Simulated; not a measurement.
**How C (Diamond, Fd-3m) expands on warming**

How much does C (Diamond) expand with temperature?

Measurements to reproduce:
- volume expansion coefficient 3.5 1e-6/K and bulk modulus 442 GPa near room temperature (given in “High-Throughput Prediction of Finite-Temperature Properties using the Quasi-Harmonic Approximation”, 2016, arXiv:1603.06924)

Main program and level: unnamed code; DFT r2SCAN, scalar-relativistic, plane waves, PAW.

## Step 1: Set-up

Symmetry: Fd-3m, No. 227, cubic system. The conventional cell has a = 3.567 Å, b = 3.567 Å, c = 3.567 Å, α = 90.00°, β = 90.00°, γ = 90.00°. Nearest to C lie 4 C at 1.54 Å.

## Step 2: A first coarse run

Before spending time, one coarse run tells the gap and the pressure of the starting cell.

input.yaml reads:

```yaml
crystal:
  lattice:
    - [0.0, 1.78337, 1.78337]
    - [1.78337, 0.0, 1.78337]
    - [1.78337, 1.78337, 0.0]
  atoms:
    - { symbol: C, position: [0.0, 0.0, 0.0] }
    - { symbol: C, position: [0.25, 0.25, 0.25] }
kpoints:
  mp_grid: { grid: [8, 8, 8] }
hamiltonian:
  xc: r2scan
scf:
  occupations: { method: gaussian, width: 0.1 }
output:
  forces: true
  stress: true
  eigenvalues: true
```

On the command line:

```
dft run input.yaml --threads 4 --pin off --max-ram 16384MiB --backend cpu --events-out ev --progress --plain --runs-dir out
```

Numbers of over 12 decimals in the logs are rounded to 6 here.

Log:

```text
Engine: dft, aarch64-unknown-linux-gnu
Pseudopotentials: kind: paw
Pseudopotential: C, paw, valence charge 4, recommended cutoff 500 eV (meta_gga), C.paw
Functional definition: r2SCAN
  parameter k0 = 0.174
  parameter k1 = 0.065
  parameter a1 = 4.9479
  exchange = r2scan_x(k0 = k0, k1 = k1, a1 = a1)
  correlation = r2scan_c
Crystal: 2 atoms, lattice volume = 11.344 Å³
Basis set: ecut = 500 eV, 283 PW (Γ), exchange–correlation on 80×80×80 points (64 copies of the dense FFT grid, shifted against one another)
Bands: 8, of which v1, the nominal top of the filled ones, is band 4 counted from 1 (3 counted from 0)
Symmetry: 48 space group operations
Space group: Fd-3m (ITA 227), of the structure as read, at distance tolerance 2.2e-5 Å
k-points: 29 of 512
Non-local potential: C, projectors of the file, l = 0: 2, l = 1: 2, l = 2: 1
PAW form: soft (Blöchl's): semilocal exchange-correlation on the pseudo side does not see the compensation charge
PAW frozen core: C, regenerated for the run's functional (the file was generated under x = pbe(κ = 0.804, μ = 0.219515), c = pbe(β = 0.066725))
PAW one-centre angular grid: C, 302 points (default); XC on 239 of its mesh's 2573 points in the sphere
Initial density: superposition of atomic densities (neutral atoms: chi_scale 0, normalization atom), corrected by the library's trained network
Initial wavefunctions: pseudopotential atomic-orbital guess
Functional: x = r2scan, c = r2scan; τ floored in thin density (d = 2e-4 eV/Å³)
SCF iter   1: F=—  HF=-503.054352 eV  |F-HF|=—  |Δ(HF+E_count)|=         —  Δρ=8.84e-3  dr2=2.38e-3  dr2_τ=3.81e-1  ethr=1.77e-3  ⟨swp⟩=4.8  Hψ=1541  notcnv=0
preconditioner: auto → none  [insulator: Δε(μ)=4.294 eV  Ē_g=20.786 eV  σ=0.100 eV  W_gap=1.00  n_scr=0 (ndim 8)  ℏωp=31.2 eV  f_vac=0.000  D(μ)=0.00/eV (n_scr^D=0)  ε∞_Penn≈3.3]
SCF iter   2: F=—  HF=-503.110128 eV  |F-HF|=—  |Δ(HF+E_count)|=   5.58e-2  Δρ=5.57e-3  dr2=9.74e-4  dr2_τ=5.75e-5  ethr=2.98e-5  ⟨swp⟩=2.0  Hψ=696  notcnv=0
SCF iter   3: F=—  HF=-503.110154 eV  |F-HF|=—  |Δ(HF+E_count)|=   2.65e-5  Δρ=1.89e-3  dr2=1.21e-4  dr2_τ=1.64e-5  ethr=1.22e-5  ⟨swp⟩=2.0  Hψ=330  notcnv=0
SCF iter   4: F=—  HF=-503.110188 eV  |F-HF|=—  |Δ(HF+E_count)|=   3.43e-5  Δρ=3.97e-4  dr2=5.32e-6  dr2_τ=3.37e-7  ethr=1.51e-6  ⟨swp⟩=1.3  Hψ=253  notcnv=0
SCF iter   5: F=—  HF=-503.110189 eV  |F-HF|=—  |Δ(HF+E_count)|=   9.23e-7  Δρ=9.61e-5  dr2=3.15e-7  dr2_τ=3.44e-8  ethr=6.65e-8  ⟨swp⟩=1.6  Hψ=278  notcnv=0
SCF iter   6: F=-503.110190 eV  HF=-503.110190 eV  |F-HF|=9.20e-10  |Δ(HF+E_count)|=   1.83e-7  Δρ=5.90e-6  dr2=1.13e-9  dr2_τ=1.57e-10  ethr=1.25e-9  ⟨swp⟩=5.2  Hψ=1173  notcnv=0
SCF 1 converged in 6 iterations: F = -503.110190 eV  dr2 = 1.13e-9
  greatest PAW one-centre occupation: 0.658 electrons in one spin orbital (limit 2), on the C atom at site 1 (counted from 0), in its partial waves of l = 0
SCF converged after 6 iterations
Free energy (F): -503.110190 eV
Harris-Foulkes:  -503.110190 eV  (|F-HF|=9.20e-10)
Internal energy: -503.110190 eV  (E = F + TS)
E sigma→0 (E₀):  -503.110190 eV
Fermi energy:    15.464886 eV
--- Per-component energies (eV) ---
  E_band       = 30.269784
  E_kinetic    = 184.142231
  E_local      = -121.143844  (includes V_loc(G=0)·N_el)
  E_nonlocal   = 52.517783
  E_hartree    = 26.680738
  E_xc         = -95.860307
  E_vxc        = -132.462938  (∫ρ·V_xc dr)
  E_paw        = -201.435887  (= ΣΔE_a)
  E_vpaw       = -13.135161  (= ΣTr[D̂ρ^β])
  E_aug_tail   = 0.000008  (compensation charges beyond the density's cutoff)
  E_vtau       = 6.990285  (kinetic-family band-sum trace: ∫τ·v_τ [+ j·A + Jᵃ·Aᵃ] dr)
  E_ewald      = -347.961363
  E_core_change = -0.049547  (= ΣΔE_core)
  E_smearing   = -0.000000  (= −TS)
  E_closure    = -0.000000  (closes the sum)
  Σ components = -503.110190   (vs F -503.110190, Δ=0.00e0)
--- Forces (eV/Å), atoms counted from 1 ---
  atom   1  C      0.00000000    -0.00000000     0.00000000
  atom   2  C     -0.00000000    -0.00000000     0.00000000
  max |Σ_I F_I| component: 1.48e-16 eV/Å
--- Stress (GPa, compression-positive) ---
       -2.416768       0.000000      -0.000000
       -0.000000      -2.416768      -0.000000
        0.000000       0.000000      -2.416768
  P = ⅓ Tr σ = -2.4168 GPa (-24.168 kbar)
--- Band table (eV; the first three rows and the last of 29) ---
  k-point 0: bands = ["-9.3841", "13.2888", "13.2888", "13.2888", "19.1688", "19.1688", "19.1688", "27.0622"]
  k-point 1: bands = ["-8.9331", "10.7139", "12.5960", "12.5960", "20.0819", "20.0819", "20.5218", "27.5249"]
  k-point 2: bands = ["-7.5950", "6.2985", "11.4366", "11.4366", "21.5049", "21.5049", "21.7810", "28.7009"]
  k-point 28: bands = ["0.4926", "0.4926", "4.5915", "4.5915", "24.5587", "24.5587", "26.2074", "26.2074"]
```

It took 0.3 s on 4 threads of Arm Neoverse V2, shared host; peak memory 0.27 GiB.

A gap read on the k-mesh alone can miss the band edges.

Numbers from this step:

* pressure: -2.417 GPa
* gap on the k-mesh: 4.354 eV
* volume per atom: 5.672 Å³

The start is under -2.4 GPa at this level and looks like an insulator or semiconductor on this mesh.

## Step 3: Finding the static equilibrium

Phonons are second derivatives about a minimum, so cell and atoms are relaxed first, inside the symmetry of the start.

input.yaml, the sections that differ from step 2:

```yaml
kpoints:
  mp_grid: { grid: [12, 12, 12] }
scf:
  occupations: { method: gaussian, width: 0.02 }
output:
  forces: true
  stress: true
  eigenvalues: true
  write_density: true
  write_potential: true
  elf: true
  volumetric_format: npy
relax:
  adjacent_minimum: "off"
  f_tol: 0.005
  max_steps: 80
  cell: { stress_tol: 0.05 }
# crystal, hamiltonian: as in step 2
```

Log:

```text
[...]
Crystal: 2 atoms, lattice volume = 11.344 Å³
Basis set: ecut = 500 eV, 283 PW (Γ), exchange–correlation on 80×80×80 points (64 copies of the dense FFT grid, shifted against one another)
Bands: 8, of which v1, the nominal top of the filled ones, is band 4 counted from 1 (3 counted from 0)
Symmetry: 48 space group operations
[...]
k-points: 72 of 1728
[...]
SCF iter   1: F=—  HF=-503.055285 eV  |F-HF|=—  |Δ(HF+E_count)|=         —  Δρ=8.85e-3  dr2=2.39e-3  dr2_τ=3.81e-1  ethr=1.77e-3  ⟨swp⟩=5.5  Hψ=4039  notcnv=0
[...]
SCF iter   6: F=-503.111061 eV  HF=-503.111061 eV  |F-HF|=7.95e-10  |Δ(HF+E_count)|=   1.71e-7  Δρ=5.37e-6  dr2=9.32e-10  dr2_τ=1.36e-10  ethr=1.25e-9  ⟨swp⟩=8.5  Hψ=3769  notcnv=0
SCF 1 converged in 6 iterations: F = -503.111061 eV  dr2 = 9.32e-10
[...]
relax step   1: F+E_penalty+E_count = -503.11106085 eV  Δ(F+E_penalty+E_count) = +0.000e0 eV  max|allowed force component| = 3.701e-17 eV/Å  Δτ_max = 0.0000 Å  P = -2.421 GPa  Ω = 11.344 Å³  (6 SCF iters, dr2 threshold 1.00e-7 eV, accepted)
Crystal: 2 atoms, lattice volume = 11.306 Å³
[...]
iter 1 solved again at ethr=8.22e-7 eV; its pass at ethr=3.10e-3 eV (dr2=6.58e-5 eV) is discarded
[...]
SCF iter   3: F=-503.111474 eV  HF=-503.111474 eV  |F-HF|=4.97e-9  |Δ(HF+E_count)|=   1.57e-6  Δρ=2.49e-5  dr2=3.48e-8  dr2_τ=4.44e-9  ethr=2.50e-9  ⟨swp⟩=6.9  Hψ=4080  notcnv=0
SCF 2 converged in 3 iterations: F = -503.111474 eV  dr2 = 3.48e-8
[...]
relax step   2: F+E_penalty+E_count = -503.11147449 eV  Δ(F+E_penalty+E_count) = -4.136e-4 eV  max|allowed force component| = 2.082e-16 eV/Å  Δτ_max = 0.0000 Å  P = -0.942 GPa  Ω = 11.306 Å³  energy of the carried Pulay correction = +1.779e-5 eV  (3 SCF iters, dr2 threshold 2.00e-7 eV, accepted)
Crystal: 2 atoms, lattice volume = 11.282 Å³
[...]
SCF iter   3: F=-503.111556 eV  HF=-503.111556 eV  |F-HF|=2.11e-9  |Δ(HF+E_count)|=   4.87e-7  Δρ=1.66e-5  dr2=1.53e-8  dr2_τ=1.88e-9  ethr=2.50e-9  ⟨swp⟩=6.5  Hψ=3538  notcnv=0
SCF 3 converged in 3 iterations: F = -503.111556 eV  dr2 = 1.53e-8
relax step   3: F+E_penalty+E_count = -503.11155619 eV  Δ(F+E_penalty+E_count) = -8.169e-5 eV  max|allowed force component| = 2.220e-16 eV/Å  Δτ_max = 0.0000 Å  P = +0.003 GPa  Ω = 11.282 Å³  energy of the carried Pulay correction = +2.909e-5 eV  (3 SCF iters, dr2 threshold 2.00e-7 eV, accepted)
[...]
SCF iter   3: F=-503.111524 eV  HF=-503.111524 eV  |F-HF|=4.09e-11  |Δ(HF+E_count)|=   3.17e-9  Δρ=8.17e-7  dr2=1.16e-11  dr2_τ=5.60e-12  ethr=1.00e-12  ⟨swp⟩=4.5  Hψ=2689  notcnv=0
SCF 4 converged in 3 iterations: F = -503.111524 eV  dr2 = 1.16e-11
relax step   4: F+E_penalty+E_count = -503.11152400 eV  Δ(F+E_penalty+E_count) = +3.218e-5 eV  max|allowed force component| = 1.665e-16 eV/Å  Δτ_max = 0.0000 Å  P = +0.005 GPa  Ω = 11.282 Å³  stress off target by 5.36e-3 GPa  SCF on the basis re-selected at this cell (its energy is not comparable with the rows above)  (3 SCF iters)
basis re-selected at this cell: Δ(F+E_penalty+E_count) = +3.218e-5 eV, ΔP = +0.002 GPa vs the last step (what re-selecting the basis moved, of the pressure what is left beyond the Pulay correction that the steps carried, after the strain that the cell walked since its last selection, with what the two solves' SCF thresholds leave and, on support functions, any second-order correction that the steps lacked; it is no m [...]
SCF converged after 3 iterations
Free energy (F): -503.111524 eV
[...]
Internal energy: -503.111524 eV  (E = F + TS)
E sigma→0 (E₀):  -503.111524 eV
Fermi energy:    15.579531 eV
[...]
--- Stress (GPa, compression-positive) ---
        0.005360       0.000000      -0.000000
       -0.000000       0.005360      -0.000000
        0.000000      -0.000000       0.005360
  P = ⅓ Tr σ = 0.0054 GPa (0.054 kbar)
--- Band table (eV; the first three rows and the last of 72) ---
[...]
--- Relaxed structure (3 steps of the walk, 3 accepted, 1 SCFs on fresh bases) ---
  F+E_penalty+E_count = -503.11152400 eV   max|allowed force component| = 1.665e-16 eV/Å   (the final SCF, on the basis selected at the relaxed cell)
  cell:  # Å, volume = 11.2822 Å³
    - [0, 1.780142, 1.780142]
    - [1.780142, 0, 1.780142]
    - [1.780142, 1.780142, 0]
  atoms:
    - { symbol: C, position: [0, 0, 0] }
    - { symbol: C, position: [0.250000, 0.250000, 0.250000] }
```

It took 1.3 s on 4 threads; peak memory 0.29 GiB; 4.2 s of CPU time.

The steps of the relaxation:

| step | energy less that of the first step (eV) | largest force component (eV/Å) | pressure (GPa) | volume (Å³) |
| --- | --- | --- | --- | --- |
| 1 | 0.0000 | 0.0000 | -2.42 | 11.34 |
| 2 | -0.0004 | 0.0000 | -0.94 | 11.31 |
| 3 | -0.0005 | 0.0000 | 0.00 | 11.28 |
| 4* | -0.0005 | 0.0000 | 0.01 | 11.28 |

Relaxation steps marked * repeat the geometry before them on a plane-wave basis chosen anew for their cell, so energy and pressure can jump there.

Forces are held to the 48 operations that the run works with; a distortion that breaks them can't arise in this run.

| conventional cell, symmetrised | before | after | change |
| --- | --- | --- | --- |
| a (Å) | 3.567 | 3.560 | -0.2 % |
| b (Å) | 3.567 | 3.560 | -0.2 % |
| c (Å) | 3.567 | 3.560 | -0.2 % |
| volume (Å³/atom) | 5.67 | 5.64 | -0.5 % |

The relaxed structure:

```
C
1.0
     0.00000    1.78014    1.78014
     1.78014    0.00000    1.78014
     1.78014    1.78014    0.00000
C
2
Direct
  0.00000 0.00000 0.00000
  0.25000 0.25000 0.25000
```

Numbers from this step:

```yaml
pressure: 0.005360 GPa
gap_on_the_k_mesh: 4.385 eV
volume_per_atom: 5.641 Å³
```

ELF in the ac plane of a cell with a along [110], b along [-110] and c along [001] of the cube at fractional y = 0.000, with atoms of C within 0.2 Å of it. It is the smooth field of the valence electrons, not physical close to the nuclei.

Ten even steps from '0' (0.03) to '9' (0.89), each cell a mean:
```
02565310256531
35523543552354
79725987972598
48978964897896
15645721564572
55301455530145
53000245300024
10000001000000
00132100013210
```
Columns run along a (5.0 Å), rows up along c (3.6 Å), edges of the conventional cell, whose origin can differ from the input's. Atoms in or near the plane, at fractional coordinates: C at (0.00, 0.50), C at (0.50, 0.50), C at (0.25, 0.75), C at (0.75, 0.75).

Electrostatic potential energy in the ac plane of a cell with a along [110], b along [-110] and c along [001] of the cube at fractional y = 0.000, with atoms of C within 0.2 Å of it. With pseudopotentials it is smooth inside the atoms' cores, unlike the true potential.

Ten even steps from '_' (-61 eV) to '@' (14 eV), each cell a mean:
```
@@@@%%**##@@@@@@@@%%**##@@@@
@@%%==__::##@@@@%%==__::##@@
##%%==__::##%%##%%==__::##%%
::++##**####--::++##**####--
__==%%@@@@##..__==%%@@@@##..
==##@@@@@@%%++==##@@@@@@%%++
@@@@@@@@@@@@@@@@@@@@@@@@@@@@
@@@@@@@@@@@@@@@@@@@@@@@@@@@@
@@@@@@@@@@@@@@@@@@@@@@@@@@@@
```
Columns run along a (5.0 Å; values clipped at the 3rd and 97th percentile), rows up along c (3.6 Å), edges of the conventional cell, whose origin can differ from the input's. Atoms in or near the plane, at fractional coordinates: C at (0.00, 0.50), C at (0.50, 0.50), C at (0.25, 0.75), C at (0.75, 0.75).

Valence density in the ac plane of a cell with a along [110], b along [-110] and c along [001] of the cube at fractional y = 0.000, with atoms of C within 0.2 Å of it. It is the smooth field of the valence electrons, not physical close to the nuclei.

Ten even steps from '0' (0.1 e/Å³) to '9' (1.8 e/Å³), each cell a mean:
```
01354200135420
13698411369841
56999855699985
99767899976789
97422599742259
74100267410026
21000022100002
00000000000000
00111000011100
```
Columns run along a (5.0 Å), rows up along c (3.6 Å), edges of the conventional cell, whose origin can differ from the input's. Atoms in or near the plane, at fractional coordinates: C at (0.00, 0.50), C at (0.50, 0.50), C at (0.25, 0.75), C at (0.75, 0.75).

The relaxation ends with a pressure of 0.01 GPa.

## Step 4: Relaxing to small residual forces and stress

The relaxation is repeated with tighter thresholds on force and stress, since phonons are sensitive to what is left; a change of mesh or smearing in the input moves the cell too.

input.yaml reads:

```yaml
crystal:
  lattice:
    - [0.0, 1.7801417786, 1.7801417786]
    - [1.7801417786, 0.0, 1.7801417786]
    - [1.7801417786, 1.7801417786, 0.0]
  atoms:
    - { symbol: C, position: [0.0, 0.0, 0.0] }
    - { symbol: C, position: [0.25, 0.25, 0.25] }
kpoints:
  mp_grid: { grid: [12, 12, 12] }
hamiltonian:
  xc: r2scan
scf:
  occupations: { method: fixed }
output:
  forces: true
  stress: true
  eigenvalues: true
relax:
  adjacent_minimum: "off"
  f_tol: 0.001
  max_steps: 60
  cell: { stress_tol: 0.01 }
```

Log:

```text
[...]
Crystal: 2 atoms, lattice volume = 11.282 Å³
Basis set: ecut = 500 eV, 283 PW (Γ), exchange–correlation on 80×80×80 points (64 copies of the dense FFT grid, shifted against one another)
Bands: 8, of which v1, the nominal top of the filled ones, is band 4 counted from 1 (3 counted from 0)
Symmetry: 48 space group operations
[...]
k-points: 72 of 1728
[...]
P = ⅓ Tr σ = 0.0053 GPa (0.053 kbar)
--- Band table (eV; the first three rows and the last of 72) ---
[...]
--- Relaxed structure (1 steps of the walk, 1 accepted, 1 SCFs on fresh bases) ---
[...]
cell:  # Å, volume = 11.2822 Å³
    - [0.0, 1.7801417786, 1.7801417786]
    - [1.7801417786, 0.0, 1.7801417786]
    - [1.7801417786, 1.7801417786, 0.0]
  atoms:
    - { symbol: C, position: [0.0, 0.0, 0.0] }
    - { symbol: C, position: [0.25, 0.25, 0.25] }
[key lines of the parts left out:]
SCF converged after 4 iterations
Free energy (F): -503.111524 eV
Fermi energy:    13.386886 eV
```

Run time: 0.74 s. Hardware: 4 threads; peak memory 0.29 GiB; 2.2 s of CPU time.

Little changed from the start: no atom moved by 0.005 Å and no cell edge by 0.1 %.

This step gave:

| Item | Value |
| --- | --- |
| pressure | 0.005301 GPa |

The residual pressure is 0.0053 GPa, small enough for phonons.

(Continued in part 2 of 2.)

[Logs are printed without paths, hosts, clocks, repeated set-up lines and the standing remarks that a program may print on its own settings, such as how far it seeks lower states.]

[Hosts, paths, dates, database ids (printed as entryN), source tags and the programs' standing remarks are cut or masked in the printed files.]

[A step with changed settings may run another functional than the one named; its input shows which.]
